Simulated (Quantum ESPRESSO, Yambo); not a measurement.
Related calculations, starting from WSe2 (P6_3/mmc).

The database entry behind the starting cell differs from later determinations by our own check (a about 0.2 % long), so it need not match the best structure at ambient conditions.

Symmetry: P6_3/mmc, No. 194, hexagonal system. Conventional cell: a = 3.290 Å, b = 3.290 Å, c = 12.970 Å, α = 90.00°, β = 90.00°, γ = 120.00°. Nearest to W lie 6 Se at 2.53 Å. Nearest to Se lie 3 W at 2.53 Å. Farther neighbours and most contacts between anions are not listed.

```xyz
6
Lattice="3.2900 0.0000 0.0000 -1.6450 2.8492 0.0000 0.0000 0.0000 12.9700" Properties=species:S:1:pos:R:3 pbc="T T T"
W     0.0000    1.8995    3.2425
W     1.6450    0.9497    9.7275
Se    0.0000    1.8995    8.0544
Se    1.6450    0.9497    1.5694
Se    0.0000    1.8995   11.4006
Se    1.6450    0.9497    4.9156
```

The cell and positions come from the Crystallography Open Database and are kept as given unless a step says otherwise. Spin-orbit coupling is left out unless a run names it.

G0W0 on PBE (6×6×1 mesh, Godby-Needs plasmon pole) with the screening cutoff raised and the other setting held. Program: Yambo 5.3.0.

| run | 1000 × cutoff^(−3/2) (eV^(−3/2)) | G0W0 gap (eV) |
| --- | --- | --- |
| 121 bands, screening to 190.5 eV | 0.3803 | 1.197 |
| 121 bands, screening to 149.7 eV | 0.546 | 1.192 |
| 121 bands, screening to 122.5 eV | 0.7376 | 1.185 |
| 121 bands, screening to 40.8 eV | 3.837 | 1.121 |

Question: Fit the values against 1000 × cutoff^(−3/2) by a straight line and predict the withheld run, 121 bands, screening to 61.2 eV (1000 × cutoff^(−3/2) = 2.089). How good is the prediction?

Least squares: the means are x = 1.375 and y = 1.174 eV; Σ(x − x̄)(y − ȳ) = -0.175 and Σ(x − x̄)² = 8.145, so the slope is -0.02149.

G0W0: 1.203 −0.0215 x eV, with an r.m.s. residual of 0.002 eV. It predicts 1.158 eV; the run gave 1.119 eV, a miss of −0.039 eV, 50 % of the range of the series. The form is too simple for this series: the cheapest rung is not yet where the law holds.

An intercept here is a limit in this one setting alone. Bands and cutoff are coupled, so one setting never gives the basis limit.

Limits: not at the basis limit; no spin-orbit coupling; coarse k mesh.

Wall times in the study that this comes from, which may hold more runs than are used here (PBE, WSe2, 6 atoms, cutoff 104 Ry), on shared hosts:

| program | run | k-mesh | bands | hardware | wall time |
| --- | --- | --- | --- | --- | --- |
| Quantum ESPRESSO's pw.x | SCF | 6×6×2 | – | 8 MPI ranks of Arm Neoverse V2 | 54 s |
| Quantum ESPRESSO's pw.x | states at fixed density | 6×6×1 | 297 | 8 MPI ranks of Arm Neoverse V2 | 79 s |

Each time is that of one step. Some steps read the files of earlier runs, which need not all be listed here.

[Paths, hosts, dates, memory and timing lines, banners, echoed tables and standing remarks are left out of the program output.]

[Logs are printed without paths, hosts, clocks, repeated set-up lines and the standing remarks that a program may print on its own settings, such as how far it seeks lower states.]

[Runs of the session that timed out or met a known fault of the program may be left out.]

[Hosts, paths, dates, database ids (printed as entryN), source tags and the programs' standing remarks are cut or masked in the printed files.]

[This study's Quantum ESPRESSO runs used version 7.5.]
